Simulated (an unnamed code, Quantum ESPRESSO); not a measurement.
# KTaO3 (Pm-3m): third-order response, part 3 of 3

Wanted: vibrational spectra of KTaO3 (Pm-3m) from linear and non-linear response.

Quantum ESPRESSO 8.0 development, patched; DFT LDA, scalar-relativistic, plane waves, PseudoDojo norm-conserving pseudopotentials.

So far, mean static dielectric tensor (ions relaxed, fixed cell): step 6 (zone-centre analysis) 173.

## (9) A second program

A second program on the same cell, potentials, cutoff and meshes tests the implementation of the phonon response, not its convergence. Its field response is summed in its own way. Its k mesh is centred on Γ.

This step: DFT LDA, scalar-relativistic, plane waves, PseudoDojo norm-conserving pseudopotentials (unnamed code).

input.yaml

```yaml
crystal:
  lattice:
    - [3.9385030977, 0.0, 0.0]
    - [0.0, 3.9385030977, 0.0]
    - [0.0, 0.0, 3.9385030977]
  atoms:
    - { symbol: K, position: [0.5, 0.5, 0.5] }
    - { symbol: Ta, position: [0.0, 0.0, 0.0] }
    - { symbol: O, position: [0.5, 0.0, 0.0] }
    - { symbol: O, position: [0.0, 0.5, 0.0] }
    - { symbol: O, position: [0.0, 0.0, 0.5] }
kpoints:
  mp_grid: { grid: [8, 8, 8] }
hamiltonian:
  xc: lda
  pseudopotentials: { kind: nc, accuracy: standard }
scf:
  occupations: { method: fixed }
output:
  eigenvalues: true
basis:
  ecutwfc: 1142.878
phonons:
  method: dfpt
  dielectric: true
  rigid_motions: translations
  raman: true
```

The run is started by

```
dft run input.yaml --threads 8 --pin off --max-ram 16384MiB --backend cpu --events-out ev --progress --plain --runs-dir out
```

What it wrote:

```text
Warning: basis.ecutwfc = 1142.878 eV is below the records' recommended 1142.878222 eV, and the density's cutoff is lower with it unless basis.ecutrho_ratio is high enough to keep the records' density cutoff: compare with a run at a higher cutoff
Engine: dft, x86_64-unknown-linux-gnu
Pseudopotentials: kind: nc
Pseudopotential: K, nc, valence charge 9, recommended cutoff 979.609905 eV (normal), K.nc.paw (PseudoDojo's, or run here from an input of PseudoDojo's; its table is named by hamiltonian.pseudopotentials.accuracy)
Pseudopotential: Ta, nc, valence charge 13, recommended cutoff 789.130201 eV (normal), Ta.nc.paw (PseudoDojo's, or run here from an input of PseudoDojo's; its table is named by hamiltonian.pseudopotentials.accuracy)
Pseudopotential: O, nc, valence charge 6, recommended cutoff 1142.878222 eV (normal), O.nc.paw (PseudoDojo's, or run here from an input of PseudoDojo's; its table is named by hamiltonian.pseudopotentials.accuracy)
Functional definition: SPW92
  exchange = slater_x
  correlation = pw_c
Crystal: 5 atoms, lattice volume = 61.093 Å³
Basis set: ecut = 1142.878 eV, 5377 PW (Γ), exchange–correlation on 90×90×90 points (8 copies of the dense FFT grid, shifted against one another)
Bands: 25, of which v1, the nominal top of the filled ones, is band 20 counted from 1 (19 counted from 0)
Symmetry: 48 space group operations
k-points: 170 of 512 (irreducible under 2 space group operations, time reversal used)
Non-local potential: K, projectors of the file, l = 0: 2, l = 1: 2, l = 2: 2
Non-local potential: Ta, projectors of the file, l = 0: 2, l = 1: 2, l = 2: 2, l = 3: 2
Non-local potential: O, projectors of the file, l = 0: 2, l = 1: 2, l = 2: 1
Initial density: superposition of atomic densities (chi_scale 0.1, normalization cell, long waves kept (reshape's long-wave potential 0.00 eV rms))
Initial wavefunctions: pseudopotential atomic-orbital guess
Functional: x = slater, c = lda
SCF iter   1: F=—  HF=-3943.470033 eV  |F-HF|=—  |Δ(HF+E_count)|=         —  Δρ=5.93e-2  dr2=2.00e0  ethr=3.10e-3  ⟨swp⟩=6.0  Hψ=19551  notcnv=0  defer=386
preconditioner: auto → Resta (q_TF=auto, 2.542 Å⁻¹)  ε∞=4.5  [insulator: Δε(μ)=2.745 eV  Ē_g=14.007 eV  n_scr=18 (ndim 8)  ℏωp=26.0 eV  f_vac=0.000  ε∞_Penn≈4.5]
SCF iter   2: F=—  HF=-3942.852315 eV  |F-HF|=—  |Δ(HF+E_count)|=   6.18e-1  Δρ=3.16e-2  dr2=5.09e-1  ethr=3.10e-3  ⟨swp⟩=2.9  Hψ=8456  notcnv=0  defer=431
SCF iter   3: F=—  HF=-3942.668734 eV  |F-HF|=—  |Δ(HF+E_count)|=   1.84e-1  Δρ=1.50e-2  dr2=1.18e-1  ethr=1.27e-3  ⟨swp⟩=2.7  Hψ=7544  notcnv=0  defer=475
SCF iter   4: F=—  HF=-3942.640465 eV  |F-HF|=—  |Δ(HF+E_count)|=   2.83e-2  Δρ=3.95e-3  dr2=6.41e-3  ethr=2.95e-4  ⟨swp⟩=3.1  Hψ=7522  notcnv=0  defer=495
SCF iter   5: F=—  HF=-3942.638921 eV  |F-HF|=—  |Δ(HF+E_count)|=   1.54e-3  Δρ=7.40e-4  dr2=2.29e-4  ethr=1.60e-5  ⟨swp⟩=2.5  Hψ=8242  notcnv=0  defer=496
SCF iter   6: F=—  HF=-3942.638872 eV  |F-HF|=—  |Δ(HF+E_count)|=   4.89e-5  Δρ=1.65e-4  dr2=1.17e-5  ethr=5.73e-7  ⟨swp⟩=2.0  Hψ=7030  notcnv=0  defer=488
SCF iter   7: F=—  HF=-3942.638871 eV  |F-HF|=—  |Δ(HF+E_count)|=   1.47e-6  Δρ=2.98e-5  dr2=2.38e-7  ethr=2.91e-8  ⟨swp⟩=2.3  Hψ=7624  notcnv=0  defer=481
SCF iter   8: F=—  HF=-3942.638810 eV  |F-HF|=—  |Δ(HF+E_count)|=   6.08e-5  Δρ=3.04e-6  dr2=3.70e-9  ethr=5.94e-10  ⟨swp⟩=2.0  Hψ=7535  notcnv=0  defer=438
SCF iter   9: F=-3942.638810 eV  HF=-3942.638810 eV  |F-HF|=4.14e-11  |Δ(HF+E_count)|=   1.04e-9  Δρ=4.21e-7  dr2=8.40e-11  ethr=1.00e-12  ⟨swp⟩=17.9  Hψ=44050  notcnv=0
SCF 1 converged in 9 iterations: F = -3942.638810 eV  dr2 = 8.40e-11
DFPT response loops at Γ: preconditioner auto → none (the input reference at scf.mixing.eps_inf says where Resta's filter doesn't serve); β = 0.50; Broyden in place of MSR1
── the response to a field inside a basis, on 8×8×8 k-points: an SCF that follows is theirs, and a resumed run solves both again ──
Bands: 21, of which v1, the nominal top of the filled ones, is band 20 counted from 1 (19 counted from 0)
k-points: 20
Initial density: handed on by an earlier stage of this run
Initial wavefunctions: pseudopotential atomic-orbital guess (no wavefunctions were taken with the density)
Eigensolver: Dense (20 Hₖ)
SCF iter   1: F=—  HF=-3942.628086 eV  |F-HF|=—  |Δ(HF+E_count)|=         —  Δρ=1.55e-4  dr2=1.17e-6  ethr=1.00e-1
preconditioner: auto → Resta (q_TF=auto, 2.542 Å⁻¹)  ε∞=5.8  [insulator: Δε(μ)=2.347 eV  Ē_g=12.328 eV  n_scr=18 (ndim 8)  ℏωp=26.9 eV  f_vac=0.007  ε∞_Penn≈5.8]
SCF iter   2: F=—  HF=-3942.628087 eV  |F-HF|=—  |Δ(HF+E_count)|=   1.35e-6  Δρ=8.07e-5  dr2=3.30e-7  ethr=2.92e-9
SCF iter   3: F=—  HF=-3942.628088 eV  |F-HF|=—  |Δ(HF+E_count)|=   5.15e-7  Δρ=2.48e-6  dr2=2.13e-9  ethr=8.24e-10
SCF iter   4: F=—  HF=-3942.628088 eV  |F-HF|=—  |Δ(HF+E_count)|=  8.87e-11  Δρ=1.31e-6  dr2=9.89e-10  ethr=5.33e-12
SCF iter   5: F=-3942.628088 eV  HF=-3942.628088 eV  |F-HF|=1.27e-11  |Δ(HF+E_count)|=  1.78e-10  Δρ=2.33e-7  dr2=4.71e-11  ethr=2.47e-12
SCF 1 converged in 5 iterations: F = -3942.628088 eV  dr2 = 4.71e-11
DFPT response loops at Γ: mixed as the last ones told, above
DFPT response loops at Γ: mixed as the last ones told, above
SCF converged after 9 iterations
Free energy (F): -3942.638810 eV
Harris-Foulkes:  -3942.638810 eV  (|F-HF|=4.14e-11)
Internal energy: -3942.638810 eV  (E = F + TS)
E sigma→0 (E₀):  -3942.638810 eV
Fermi energy:    8.898174 eV
--- Per-component energies (eV) ---
  E_band       = -243.599939
  E_kinetic    = 1653.000823
  E_local      = -2604.704758  (includes V_loc(G=0)·N_el)
  E_nonlocal   = 19.450004
  E_hartree    = 755.125907
  E_xc         = -908.501511
  E_vxc        = -821.598037  (∫ρ·V_xc dr)
  E_ewald      = -2857.009275
  E_smearing   = -0.000000  (= −TS)
  E_closure    = 0.000000  (closes the sum)
  Σ components = -3942.638810   (vs F -3942.638810, Δ=0.00e0)
--- Band table (eV; the first three rows and the last of 170) ---
  k-point 0: bands = [... 16 lower, 7.7703, 8.2752, 8.2752, 8.2752, 11.0651, 11.0651, 11.0651, 15.6155, ... 1 higher]
  k-point 1: bands = [... 16 lower, 7.6877, 7.8044, 8.1892, 8.1892, 11.0907, 11.5845, 11.5845, 15.9016, ... 1 higher]
  k-point 2: bands = [... 16 lower, 7.1594, 7.4983, 8.1050, 8.1050, 11.1542, 12.6651, 12.6651, 16.1921, ... 1 higher]
  k-point 169: bands = [... 16 lower, 4.8705, 8.8982, 8.8982, 8.8982, 15.6874, 15.6874, 15.6874, 17.7663, ... 1 higher]
--- Phonons (Γ-DFPT): 4 representative perturbations + reference, on 170 of 512 k-points (Σ response iterations 13) ---
  k mesh reduced under 2 symmetry operations, with k and −k counted as one. Each operation leaves every solved perturbation unchanged. A smaller set is not considered because the run solves the response to a homogeneous field
  ASR residual: 8.326e-4 → 0.000e0 eV/Å²; symmetrization residual: 5.147e-6 eV/Å²
  ASR residual per site (eV/Å²): 5.70e-5 8.33e-4 1.99e-4 1.99e-4 1.99e-4
  Γ frequencies (cm⁻¹): 0.00 0.00 0.00 99.42 99.42 99.42 184.68 184.68 184.68 251.21 251.21 251.21 555.82 555.82 555.82
  ε∞ (high-frequency dielectric tensor):
        5.372392     0.000000     0.000000
        0.000000     5.372392     0.000000
        0.000000     0.000000     5.372392
  ε⁰ (static dielectric tensor: ions relaxed, cell fixed):
      172.258826    -0.000000    -0.000000
       -0.000000   172.258826    -0.000000
       -0.000000    -0.000000   172.258826
  ε⁰ − ε∞ (ionic part):
      166.886434    -0.000000    -0.000000
       -0.000000   166.886434    -0.000000
       -0.000000    -0.000000   166.886434
  softest optical mode at Γ: 99.42 cm⁻¹; the repairs (sum rule, projections) moved no ω² at Γ by more than (2.17 cm⁻¹)²
  Born effective charges Z* (e; rows j = field, columns β = displacement):
    site 0:
         1.15419    0.00000    0.00000
        -0.00000    1.15419    0.00000
        -0.00000    0.00000    1.15419
    site 1:
         8.66604   -0.00000    0.00000
         0.00000    8.66604    0.00000
        -0.00000    0.00000    8.66604
    site 2:
        -6.44276   -0.00000   -0.00000
        -0.00000   -1.68874    0.00000
        -0.00000    0.00000   -1.68874
    site 3:
        -1.68874    0.00000    0.00000
         0.00000   -6.44276    0.00000
         0.00000    0.00000   -1.68874
    site 4:
        -1.68874    0.00000   -0.00000
        -0.00000   -1.68874   -0.00000
        -0.00000    0.00000   -6.44276
  Z* charge neutrality: 4.708e-4 e pre-enforcement
  solved inside a basis spanned on kpoints, on 8×8×8 k-points transformed towards the longest dipole: ε∞ is read to err by 1.4e-2, Z* by 2.9e-2 e (field_mesh: kpoints solves on kpoints); Z* is corrected for what the basis lacks
  Raman tensors (in the event stream and the table raman_tensors.tsv): an entry may err by 3.3e-3 Å², one of the second-order susceptibility by 3.1e-19 pm/V (basis, points and sum rule); their sum over the sites missed zero by 4.052e-20 Å² ahead of its enforcement
  optical modes at Γ without the LO–TO term, one row a degenerate level:
      ω (cm⁻¹)  modes    IR ((D/Å)²/amu)  static Raman (Å⁴/amu)  depolarisation
         99.42      3           133.9597                 0.0000               —
        184.68      3            17.6289                 0.0000               —
        251.21      3             0.0000                 0.0000               —
        555.82      3            83.7399                 0.0000               —
  optical modes at Γ + LO–TO along q̂ = [1.0000, 0.0000, 0.0000]:
      ω (cm⁻¹)  modes    IR ((D/Å)²/amu)  static Raman (Å⁴/amu)  depolarisation
         99.42      2            89.3064                 0.0000               —
        175.94      1             0.0342                 0.0000               —
        184.68      2            11.7526                 0.0000               —
        251.21      3             0.0000                 0.0000               —
        400.98      1             6.5800                 0.0000               —
        555.82      2            55.8266                 0.0000               —
        819.10      1            71.8286                 0.0000               —
  optical modes at Γ + LO–TO along q̂ = [0.0000, 1.0000, 0.0000]:
      ω (cm⁻¹)  modes    IR ((D/Å)²/amu)  static Raman (Å⁴/amu)  depolarisation
         99.42      2            89.3064                 0.0000               —
        175.94      1             0.0342                 0.0000               —
        184.68      2            11.7526                 0.0000               —
        251.21      3             0.0000                 0.0000               —
        400.98      1             6.5800                 0.0000               —
        555.82      2            55.8266                 0.0000               —
        819.10      1            71.8286                 0.0000               —
  optical modes at Γ + LO–TO along q̂ = [0.0000, 0.0000, 1.0000]:
      ω (cm⁻¹)  modes    IR ((D/Å)²/amu)  static Raman (Å⁴/amu)  depolarisation
         99.42      2            89.3064                 0.0000               —
        175.94      1             0.0342                 0.0000               —
        184.68      2            11.7526                 0.0000               —
        251.21      3             0.0000                 0.0000               —
        400.98      1             6.5800                 0.0000               —
        555.82      2            55.8266                 0.0000               —
        819.10      1            71.8286                 0.0000               —
```

It took 3.7 min on 8 threads of Intel Xeon at 2.70GHz, shared host; peak memory 4.2 GiB.

Numbers from this step:

```
sum-rule residual before enforcement             : 8.33e-4 eV/Å²
miss of the charge sum rule                      : 4.71e-4 e
estimated error of the dielectric tensor         : 0.01360
estimated error of the Born charges              : 0.02863 e
lowest optical zone-centre mode                  : 99.42 cm⁻¹
mean high-frequency dielectric constant          : 5.372
largest Born charge in size (third of the trace) : 8.666 e
mean static dielectric constant                  : 172.3
```

Transverse modes. Infrared lines, with heights relative to the strongest:

```csv
position (cm⁻¹),label,"IR intensity ((D/Å)²/amu), degenerate modes summed, relative"
99,T1u,100
185,T1u,13
251,T2u,0.0
556,T1u,63
```

## (10) The two compared: QE PseudoDojo and the unnamed code, PseudoDojo

Worked out from the results:

```yaml
root_mean_square_difference: 0.06 cm⁻¹
largest_difference: 0.09 cm⁻¹
```

The two runs side by side. Further quantities:

```csv
quantity,QE PseudoDojo,"unnamed code, PseudoDojo"
mean ε∞,5.381,5.372
"largest Born charge in size (e; the first before, the second after the charge sum rule)",8.673,8.666
summed IR intensity ((D/Å)²/amu),235.7,235.3
```

At the zone centre the largest difference (acoustic modes at Γ apart) is 0.02 % of the highest mode.

## (11) Summary of results

```yaml
space_group_after_relaxation: Pm-3m
volume_per_atom: 12.2 Å³
gap_on_the_k_mesh: 2.17 eV
highest_optical_zone_centre_mode_no_lo_to_term: 555.8 cm⁻¹
lowest_optical_zone_centre_mode: 99.4 cm⁻¹
highest_mode_moved_by_the_lo_to_term: 819.1 cm⁻¹
mean_high_frequency_dielectric_constant: 5.38
largest_born_charge_in_size_third_of_the_trace: 8.67 e
mean_static_dielectric_constant: 172.6
imaginary_optical_modes_at_the_zone_centre_no_q_mesh_in_this_session: none
largest_difference_from_dft_pseudodojo: 0.09 cm⁻¹
```

**Reading.** No mode is Raman active in this structure; the strongest infrared line lies at 99 cm⁻¹. At the LDA level the optical modes of KTaO3 (Pm-3m) at the zone centre (no LO-TO term) run from 99 to 556 cm⁻¹. Along the directions run, the highest mode that the macroscopic field moves lies at 819 cm⁻¹. Lattice motion raises the mean dielectric constant from 5.381 to 172.6. Of the 12 optical modes, 9 are infrared active alone and 3 are silent. QE PseudoDojo and the unnamed code, PseudoDojo agree to 0.09 cm⁻¹ (0.02 % of the highest mode compared) on all solved modes but the acoustic ones at Γ, without the LO-TO term. These are harmonic frequencies at zero temperature: anharmonic shifts and linewidths and thermal expansion are left out. Spin-orbit coupling is left out, which can matter for the heavy elements here. The build is a development version in which the Raman tensors of release 7.5 are mended; dynmat.x leaves out the electro-optic term of LO lines.

[Host names and launcher messages were left out of these logs when they were recorded.]

[Logs are printed without paths, hosts, clocks, repeated set-up lines and the standing remarks that a program may print on its own settings, such as how far it seeks lower states.]

[Hosts, paths, dates, database ids (printed as entryN), source tags and the programs' standing remarks are cut or masked in the printed files.]
